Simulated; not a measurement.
**MgO (Fm-3m):H_i (bond centre, by O), thermodynamic levels from a 32-atom cell**

Aim: at which Fermi levels does H_i (bond centre, by O) in MgO (Fm-3m) change its charge? The model is a cell of 32 host atoms with 1 H put in.

Method: place-levels on LDA runs: charge-transition levels and formation energies with image-charge correction and potential alignment at the atomic sites; PAW set soft_1.

The experiments to compare with:

For MgO, rocksalt (bulk crystal), “Electronic structure of alkaline earth and post-transition metal oxides” (2009, arxiv:0908.1581) quotes earlier work: band gap (literature experimental gap) 7.83 eV [Literature value based on experiment; other listed experimental values range from 7.7 to …].

### 1. Starting point

The cell holds 33 atoms: 16 Mg, 16 O and 1 H. Its edges and angles: a = 7.206 Å, b = 7.206 Å, c = 7.206 Å, α = 109.5°, β = 109.5°, γ = 109.5°. It derives from MgO (space group Fm-3m). Nearest the centre at fractional (0.375, 0.375, 0.500): H33 at 0.00 Å, Mg6 at 1.04 Å, O27 at 1.04 Å, Mg10 at 2.33 Å, O21 at 2.33 Å, O23 at 2.33 Å, O18 at 2.33 Å, Mg7 at 2.33 Å.

Known beforehand: the electronic dielectric constant, 3.24, and the static one, 10.37, from a response run on this crystal (DFPT, PBEsol) at that run's own cell.

The cell's shortest repeat is 7.2 Å.

### 2. The runs of each charge state

A transition level is the Fermi level at which two charge states cost the same, so each charge needs its own total energy, at its own relaxed structure.

Each atom starts 0.05 Å or so off its site in a random direction: a symmetric start keeps its symmetry, and would miss off-centre moves and Jahn–Teller distortions. Forces are taken at the zone centre alone. The cell holds 1 electron more than the neutral one, with a uniform background that keeps it neutral on the whole.

The sampling was tested on the host first: at the k-points planned (1x1x1 Gamma-centred) its energy lies 0.017 eV an atom from the dense-mesh value, under the bound of 0.02 eV set for this test; that bounds the host's error, not the defect's.

One state's input; the others differ in charge, spin, start and seed, and in occupations where the table says so.

The input, qm1.relax/input.yaml:

```yaml
crystal:
  lattice:
    - [-4.16059309, 4.16059309, 4.16059309]
    - [4.16059309, -4.16059309, 4.16059309]
    - [4.16059309, 4.16059309, -4.16059309]
  atoms:
    - { symbol: Mg, position: [0.0, 0.0, 0.0] }
    - { symbol: Mg, position: [0.0, 0.25, 0.75] }
    - { symbol: Mg, position: [0.0, 0.5, 0.5] }
    - { symbol: Mg, position: [0.0, 0.75, 0.25] }
    - { symbol: Mg, position: [0.25, 0.0, 0.75] }
    - { symbol: Mg, position: [0.25, 0.25, 0.5] }
    - { symbol: Mg, position: [0.25, 0.5, 0.25] }
    - { symbol: Mg, position: [0.25, 0.75, 0.0] }
    - { symbol: Mg, position: [0.5, 0.0, 0.5] }
    - { symbol: Mg, position: [0.5, 0.25, 0.25] }
    - { symbol: Mg, position: [0.5, 0.5, 0.0] }
    - { symbol: Mg, position: [0.5, 0.75, 0.75] }
    - { symbol: Mg, position: [0.75, 0.0, 0.25] }
    - { symbol: Mg, position: [0.75, 0.25, 0.0] }
    - { symbol: Mg, position: [0.75, 0.5, 0.75] }
    - { symbol: Mg, position: [0.75, 0.75, 0.5] }
    - { symbol: O, position: [0.0, 0.0, 0.5] }
    - { symbol: O, position: [0.0, 0.25, 0.25] }
    - { symbol: O, position: [0.0, 0.5, 0.0] }
    - { symbol: O, position: [0.0, 0.75, 0.75] }
    - { symbol: O, position: [0.25, 0.0, 0.25] }
    - { symbol: O, position: [0.25, 0.25, 0.0] }
    - { symbol: O, position: [0.25, 0.5, 0.75] }
    - { symbol: O, position: [0.25, 0.75, 0.5] }
    - { symbol: O, position: [0.5, 0.0, 0.0] }
    - { symbol: O, position: [0.5, 0.25, 0.75] }
    - { symbol: O, position: [0.5, 0.5, 0.5] }
    - { symbol: O, position: [0.5, 0.75, 0.25] }
    - { symbol: O, position: [0.75, 0.0, 0.75] }
    - { symbol: O, position: [0.75, 0.25, 0.5] }
    - { symbol: O, position: [0.75, 0.5, 0.25] }
    - { symbol: O, position: [0.75, 0.75, 0.0] }
  supercell: [1, 1, 1]
  defects: [{ interstitial: { symbol: H, position: [0.375, 0.375, 0.5] } }]
total_charge: -1
basis:
  ecutwfc: 420
  xc_grid: 2
hamiltonian:
  xc: lda
  pseudopotentials: { kind: paw, paw: { folder: soft_1 }, xc_functional: pbe }
kpoints:
  mp_grid: { grid: [1, 1, 1] }
scf:
  occupations: { method: fixed }
  max_iter: 100
output:
  forces: true
  charged_corrections: { epsilon: 3.24, static_epsilon: 10.37 }
relax:
  f_tol: 0.01
  max_steps: 80
  random_displacement: { amplitude: 0.05, seed: 5930 }
checkpoint:
  write: "../qm1.relax.run"
  compress: false
  write_wavefunctions: true
  write_every: 100000
```

Launch:

```sh
> dft run input.yaml --threads 8 --pin off --max-ram 15073MiB --backend cpu --events-out ev --progress --plain --runs-dir out
```

Defect states can disperse in a cell of this size, so the energy is taken again at a 2×2×2 shifted mesh, on the relaxed structure.

The run of this state that the levels use, under LDA:

The input, qm1.point/input.yaml:

```yaml
crystal:
  checkpoint: "../qm1.relax.run"
  host: checkpoint
total_charge: -1
basis:
  ecutwfc: 420
  xc_grid: 2
hamiltonian:
  xc: lda
  pseudopotentials: { kind: paw, paw: { folder: soft_1 }, xc_functional: pbe }
kpoints:
  mp_grid: { grid: [2, 2, 2], shift: [0.5, 0.5, 0.5] }
scf:
  occupations: { method: fermi_dirac, width: 0.01 }
  max_iter: 100
output:
  forces: true
  eigenvalues: true
  charged_corrections:
    epsilon: 3.24
    static_epsilon: 10.37
    defect_position: [0.375, 0.375, 0.5]
  eigenstates: { localisation: true }
  populations: true
  band_densities: [{ bands: [v1, v1] }, { bands: [c1, c1] }]
  write_density: true
  write_potential: true
  volumetric_format: npy
checkpoint:
  write: "../qm1.point.run"
  compress: false
  write_wavefunctions: false
  write_every: 100000
```

Relaxations under LDA at the zone centre alone; times on 8 threads of Intel Xeon at 2.80GHz (Skylake/Cascade Lake), shared host:

| charge | moment (μB) | occupations | outcome | steps | largest displacement against the far atoms (Å) | time |
| --- | --- | --- | --- | --- | --- | --- |
| −1 | 0 | fixed | converged | 15 | 1.47 | 12 s |
| 0 | 1 | fixed | converged | 11 | 0.91 | 14 s |
| +1 | 0 | fixed | converged | 9 | 0.94 | 7.7 s |

Single points under LDA at a 2×2×2 shifted mesh; times on 8 threads of Intel Xeon at 2.80GHz (Skylake/Cascade Lake), shared host:

| charge | moment (μB) | occupations | outcome | time |
| --- | --- | --- | --- | --- |
| −1 | 0 | fermi-dirac | converged | 3.4 s |
| 0 | 1 | fermi-dirac | converged | 6.2 s |
| +1 | 0 | fermi-dirac | converged | 5.3 s |

Distances (Å) from H33 to the nearest atoms after relaxation with LDA:

| charge | moment (μB) | 1. | 2. | 3. | 4. | 5. | 6. |
| --- | --- | --- | --- | --- | --- | --- | --- |
| −1 | 0 | Mg 1.76 | Mg 1.76 | Mg 1.76 | Mg 1.76 | O 2.05 | O 2.05 |
| 0 | 1 | O 1.03 | Mg 1.89 | Mg 1.89 | Mg 1.89 | O 2.22 | O 2.22 |
| +1 | 0 | O 0.99 | Mg 1.89 | Mg 1.89 | Mg 1.89 | O 2.13 | O 2.13 |

### 3. place-levels, LDA, a 2×2×2 shifted mesh

A charged cell interacts with its images and the background, and its potential has another zero than the host's. place-levels removes the first by a point-charge model, screened by the static dielectric constant since the ions have relaxed around the charge, and the second by comparing potentials at atoms far from the defect.

The host is a run of the defect-free crystal in the same cutoffs, grids and k-points, so that basis and sampling errors cancel in part in the differences. Its band edges come from a run of the primitive cell that searches the zone for them. Chemical potentials are energies per atom of H (H2 molecule), run with the same functional and cutoff.

The input, levels.point.yaml:

```yaml
host:
  run: host.point.run
  levels_from: { run: edges.point.run }
states: [qm1.point.run, q0_M1.point.run, qp1.point.run]
geometry_from:
  qm1.point.run: qm1.relax.run
  q0_M1.point.run: q0_M1.relax.run
  qp1.point.run: qp1.relax.run
chemical_potentials:
  H:
    energy: -15.478537
    dataset: "<sha256 of the dataset>"
epsilon: 3.24
static_epsilon: 10.37
vertical:
  - { from: qm1.point.run, to: qm1.point_neutral.run }
  - { from: qp1.point.run, to: qp1.point_neutral.run }
```

Launch:

```sh
> dft place-levels levels.point.yaml -- --threads 8 --pin off --max-ram 15073MiB
```

Numbers of over 12 decimals in the logs are rounded to 6 here.

Log:

```text
[... repeated set-up lines and file paths are left out, and long positions are rounded to six places ...]
(+1/0) 5.029 eV above the valence edge (+5.647 eV without the band-filling correction), 0.000 eV under the conduction edge; not on the lower envelope
(0/-1) 2.715 eV above the valence edge (+2.098 eV without the band-filling correction), 2.314 eV under the conduction edge; not on the lower envelope
(+1/-1) 3.872 eV above the valence edge, 1.157 eV under the conduction edge: charges between them are lowest nowhere
formation energy of charge +1: -0.661 eV with the Fermi level at the valence edge
formation energy of charge 0: +4.368 eV with the Fermi level at the valence edge
formation energy of charge -1: +7.083 eV with the Fermi level at the valence edge
vertical -1 to 0: no energy, since no alignment is typed
  the change from vertical[0].from (qm1.point.run) to vertical[0].to (qm1.point_neutral.run): by its potential at epsilon 3.24 it stands at 0.254 0.254 0.258, with an rms radius of about 1.5 Å (0.9 0.9 0.9 Å across the planes of the cell's vectors); [...]
vertical +1 to 0: no energy, since no alignment is typed
  the change from vertical[1].from (qp1.point.run) to vertical[1].to (qp1.point_neutral.run): by its potential at epsilon 3.24 it stands at 0.498 0.352 0.500, with an rms radius of about 2.9 Å (1.6 1.8 1.6 Å across the planes of the cell's vectors); [...]
  edges by lda of host.levels_from (edges.point.run), its mesh sampled to repeats of 32.36 Å (the valence edge +0.246 eV and the conduction edge -1.195 eV from those of the host's own run), gap 5.029 eV; the host is sampled to repeats of 16.64 Å
  the defect's cells are sampled to repeats of 16.64 Å, like sampling
  charge +1: -39385.2932 eV with its correction of +0.302 eV, at epsilon 10.37, aligned at sites: -0.0019 eV, mean over 12 atomic sites at or beyond 3.60 Å from the defect at [0.3750, 0.3750, 0.5000], with -0.010870 for the charge's moments and without [...]
  charge 0: +0.000 eV for its dipole among its images, +0.215 omitted
  charge -1: -39361.2572 eV with its correction of +0.198 eV, at epsilon 10.37, aligned at sites: +0.1061 eV, mean over 12 atomic sites at or beyond 3.60 Å from the defect at [0.3750, 0.3750, 0.5000], with +0.001231 for the charge's moments and without [...]
  of states[2] (qp1.point.run): it parts from the run at its places by a charge that spreads by about 1.8 Å along one vector (1 Å or more is wide), by its potential at epsilon 3.24, taken for that of held ions (one typed too small widens it), where the cell [...]
  of states[1] (q0_M1.point.run): a band-filling correction moves a carrier to the host's band edge, which changes its energy by -0.618 eV; [...]
  of states[0] (qm1.point.run): how wide its charge is, is not read beside other atoms or cores, and a band state would take no correction. [...]
  of vertical[0].from (qm1.point.run): its displacements don't fall off away from the defect: farther atoms stand 0.038 Å off the host's places. [...]
  of vertical[0].to (qm1.point_neutral.run): its displacements don't fall off away from the defect: farther atoms stand 0.038 Å off the host's places. [...]
  of vertical[1].from (qp1.point.run): its displacements don't fall off away from the defect: farther atoms stand 0.032 Å off the host's places. [...]
  of vertical[1].to (qp1.point_neutral.run): its displacements don't fall off away from the defect: farther atoms stand 0.032 Å off the host's places. [...]
```

It took 0.35 s on 8 threads of Intel Xeon at 2.80GHz (Skylake/Cascade Lake), shared host.

Under LDA the gap is 5.03 eV, (+1/0) 5.03 (with band filling), (0/−1) 2.72 (with band filling) eV; the steps are inverted, so the lowest state changes at (+1/−1) 3.87 eV.

Levels between the charges placed, in eV above the valence top:

|  | gap (eV) | (+1/0) | (0/−1) |
| --- | --- | --- | --- |
| LDA | 5.03 | 5.03 | 2.72 |

Corrections by state:

| charge | moment (μB) | image terms and alignment (eV) | band filling (eV) | ε used | over the lowest of its charge, as the program ranks them, band filling apart (eV) |
| --- | --- | --- | --- | --- | --- |
| +1 | 0.0 | 0.302 | - | 10.37 | 0.000 |
| 0 | 1.0 | 0.000 | -0.618 | - | 0.000 |
| −1 | 0.0 | 0.198 | - | 10.37 | 0.000 |

The charged structures listed were also run neutral, and place-levels reads from each pair, by the potential or the spins, how wide the charge is by which they differ; that can be the carrier of either run.

| charge | rms radius (Å) | spread where it is widest against the cell (Å) | wide from (Å) | reading |
| --- | --- | --- | --- | --- |
| +1 | 2.9 | 1.80 | 1.02 | wide |
| −1 | 1.5 | 0.88 | 1.02 | narrow |

The neutral runs of these pairs need not share the spin of the lowest neutral state, and very wide values only mean spread over the cell.

From the program's caveats on the states, each cut to its opening words:

- charge +1: it parts from the run at its places by a charge that spreads by about 1.8 Å along one vector (1 Å or more is wide), by its potential at epsilon 3.24, taken for [...]
- charge +1: its alignment with the host at atomic sites is doubtful: the mean over the far sites moves by +0.1150 eV from their farther parts to their nearer, more than [...]
- charge +1: the far atoms show a dipole or second moment of the defect's charge, for which the correction takes or leaves out 0.139 eV: further moments aren't read, and [...]
- charge +1: its displacements don't fall off away from the defect: farther atoms stand 0.032 Å off the host's places
- charge 0 (1 μB): a band-filling correction moves a carrier to the host's band edge, which changes its energy by -0.618 eV
- charge 0 (1 μB): its alignment with the host at atomic sites is doubtful: the mean over the far sites moves by +0.1219 eV from their farther parts to their nearer, more than [...]
- charge 0 (1 μB): the far atoms show a dipole or second moment of the defect's charge, for which the correction takes or leaves out 0.215 eV: further moments aren't read, and [...]
- charge 0 (1 μB): its displacements don't fall off away from the defect: farther atoms stand 0.03 Å off the host's places
- charge 0 (1 μB): its moments are held at its close (magnetization.spin_locking), by a field of 0.088 eV a Bohr magneton, and its energy and levels are of the state that this [...]
- charge −1: how wide its charge is, is not read beside other atoms or cores, and a band state would take no correction
- charge −1: the host's ions (past the first shell or, of a walk that freed a part, those that it held) aren't shown at rest: they stand up to 0.249 Å off their sites, 0.98 [...]
- charge −1: its displacements don't fall off away from the defect: farther atoms stand 0.038 Å off the host's places

Chemical potentials of the elements' reference phases, run alike. Formation energies (elemental references), with the Fermi level at the valence top and at the conduction bottom (gap 5.03 eV):

| charge | at valence top (eV) | at conduction bottom (eV) | correction included (eV) |
| --- | --- | --- | --- |
| +1 | -0.66 | 4.37 | 0.30 |
| 0 | 4.37 | 4.37 | -0.62 |
| −1 | 7.08 | 2.05 | 0.20 |

```tsv
Fermi level (eV)	lowest formation energy (eV)
0.00	-0.66
0.46	-0.20
0.91	0.25
1.37	0.71
1.83	1.17
2.28	1.62
2.75	2.08
3.20	2.54
3.66	3.00
4.12	2.97
4.57	2.51
5.03	2.05
```

### 4. The same at the relaxations' own k-points

The relaxations' own energies give the levels at their sampling, for comparison.

The input, levels.relax_mesh.yaml:

```yaml
host:
  run: host.relax.run
  levels_from: { run: edges.relax.run }
states: [qm1.relax.run, q0_M1.relax.run, qp1.relax.run]
chemical_potentials:
  H:
    energy: -15.478537
    dataset: "<sha256 of the dataset>"
```

Launch:

```sh
> dft place-levels levels.relax_mesh.yaml -- --threads 8 --pin off --max-ram 15073MiB
```

Log:

```text
[...]
(0/-1) 2.936 eV above the valence edge, 2.094 eV under the conduction edge; not on the lower envelope
[...]
formation energy of charge +1: -0.662 eV with the Fermi level at the valence edge
formation energy of charge 0: +3.867 eV with the Fermi level at the valence edge
formation energy of charge -1: +6.803 eV with the Fermi level at the valence edge
  edges by lda of host.levels_from (edges.relax.run), its mesh sampled to repeats of 32.36 Å (the valence edge -0.028 eV and the conduction edge -0.010 eV from those of the host's own run), gap 5.029 eV; the host is sampled to repeats of 7.21 Å
[... the lines on each state left out ...]
```

Wall time 0.14 s (8 threads).

Levels between neighbouring charges, in eV above the valence top:

|  | gap (eV) | (+1/0) | (0/−1) |
| --- | --- | --- | --- |
| the zone centre alone | 5.03 | 4.53 | 2.94 |
| a 2×2×2 shifted mesh | 5.03 | 5.03 | 2.72 |

Going from the zone centre alone to a 2×2×2 shifted mesh moves formation energies against the elements by up to 0.50 eV; band-filling terms, which differ between samplings, are in these energies.

### 5. Levels against the band edges, LDA, k-mesh 1x1x1 Gamma

The input, qm1.s0/input.yaml:

```yaml
crystal:
  checkpoint: "../qm1.relax.run"
  host: checkpoint
total_charge: -1
basis:
  ecutwfc: 420
  xc_grid: 2
hamiltonian:
  xc: lda
  pseudopotentials: { kind: paw, paw: { folder: soft_1 }, xc_functional: pbe }
kpoints:
  mp_grid: { grid: [1, 1, 1] }
scf:
  occupations: { method: fixed }
  max_iter: 100
output:
  forces: true
  eigenvalues: true
  charged_corrections:
    epsilon: 3.24
    static_epsilon: 10.37
    defect_position: [0.375, 0.375, 0.5]
checkpoint:
  write: "../qm1.s0.run"
  compress: false
  write_wavefunctions: false
  write_every: 100000
```

Run time: 1.3 s. Hardware: 8 threads; peak memory 0.47 GiB.

The input, levels.s0.yaml:

```yaml
host:
  run: host.s0.run
  levels_from: { run: edges.s0.run }
states: [qm1.s0.run, q0_M1.s0.run, qp1.s0.run]
geometry_from:
  qm1.s0.run: qm1.relax.run
  q0_M1.s0.run: q0_M1.relax.run
  qp1.s0.run: qp1.relax.run
chemical_potentials:
  H:
    energy: -15.478537
    dataset: "<sha256 of the dataset>"
```

Launch:

```sh
> dft place-levels levels.s0.yaml -- --threads 8 --pin off --max-ram 15073MiB
```

Log:

```text
[...]
formation energy of charge +1: -0.662 eV with the Fermi level at the valence edge
formation energy of charge 0: +3.867 eV with the Fermi level at the valence edge
formation energy of charge -1: +6.803 eV with the Fermi level at the valence edge
  edges by lda of host.levels_from (edges.s0.run), its mesh sampled to repeats of 32.36 Å (the valence edge -0.028 eV and the conduction edge -0.010 eV from those of the host's own run), gap 5.029 eV; the host is sampled to repeats of 7.21 Å
[... the lines on each state left out ...]
```

Elapsed: 0.2 s, on 8 threads.

Under LDA the gap is 5.03 eV, (+1/0) 4.53, (0/−1) 2.94 eV; the steps are inverted, so the lowest state changes at (+1/−1) 3.73 eV.

### 6. Levels against the band edges, LDA, k-mesh 1x1x1 quarter point

The energy is taken again at one point at (¼, ¼, ¼), on the same structure.

qm1.s1/input.yaml, as its differences from qm1.s0/input.yaml of step 5:

```diff
@@ -11,5 +11,5 @@
 kpoints:
-  mp_grid: { grid: [1, 1, 1] }
+  mp_grid: { grid: [1, 1, 1], shift: [0.25, 0.25, 0.25] }
 scf:
-  occupations: { method: fixed }
+  occupations: { method: fermi_dirac, width: 0.01 }
   max_iter: 100
@@ -23,3 +23,3 @@
 checkpoint:
-  write: "../qm1.s0.run"
+  write: "../qm1.s1.run"
   compress: false
```

Wall time 2 s (8 threads); peak memory 0.6 GiB.

The input, levels.s1.yaml:

```yaml
host:
  run: host.s1.run
  levels_from: { run: edges.s1.run }
states: [qm1.s1.run, q0_M1.s1.run, qp1.s1.run]
geometry_from:
  qm1.s1.run: qm1.relax.run
  q0_M1.s1.run: q0_M1.relax.run
  qp1.s1.run: qp1.relax.run
chemical_potentials:
  H:
    energy: -15.478537
    dataset: "<sha256 of the dataset>"
```

Launch:

```sh
> dft place-levels levels.s1.yaml -- --threads 8 --pin off --max-ram 15073MiB
```

Log:

```text
[...]
formation energy of charge +1: -0.662 eV with the Fermi level at the valence edge
formation energy of charge 0: +4.368 eV with the Fermi level at the valence edge
formation energy of charge -1: +7.084 eV with the Fermi level at the valence edge
[...]
[... the lines on each state left out ...]
```

Wall time 0.21 s (8 threads).

Under LDA the gap is 5.03 eV, (+1/0) 5.03 (with band filling), (0/−1) 2.72 (with band filling) eV; the steps are inverted, so the lowest state changes at (+1/−1) 3.87 eV; the stage before (LDA, at other k-points) gave a gap of 5.03 eV and levels within 0.50 eV of these.

[end of part 1 of 2]

[Logs are printed without paths, hosts, clocks, repeated set-up lines and the standing remarks that a program may print on its own settings, such as how far it seeks lower states.]

[Hosts, paths, dates, database ids (printed as entryN), source tags and the programs' standing remarks are cut or masked in the printed files.]

[Where a table of states has a column of steps, it counts the stored structures, which are thinned; the runs took as many ionic steps or more.]

[A defect's name tells the site on which it was built; relaxed atoms can leave that site.]

[For some hosts the program warned that the k-mesh of the response run may be too coarse for force constants and the static dielectric constant; such warnings are not shown here.]
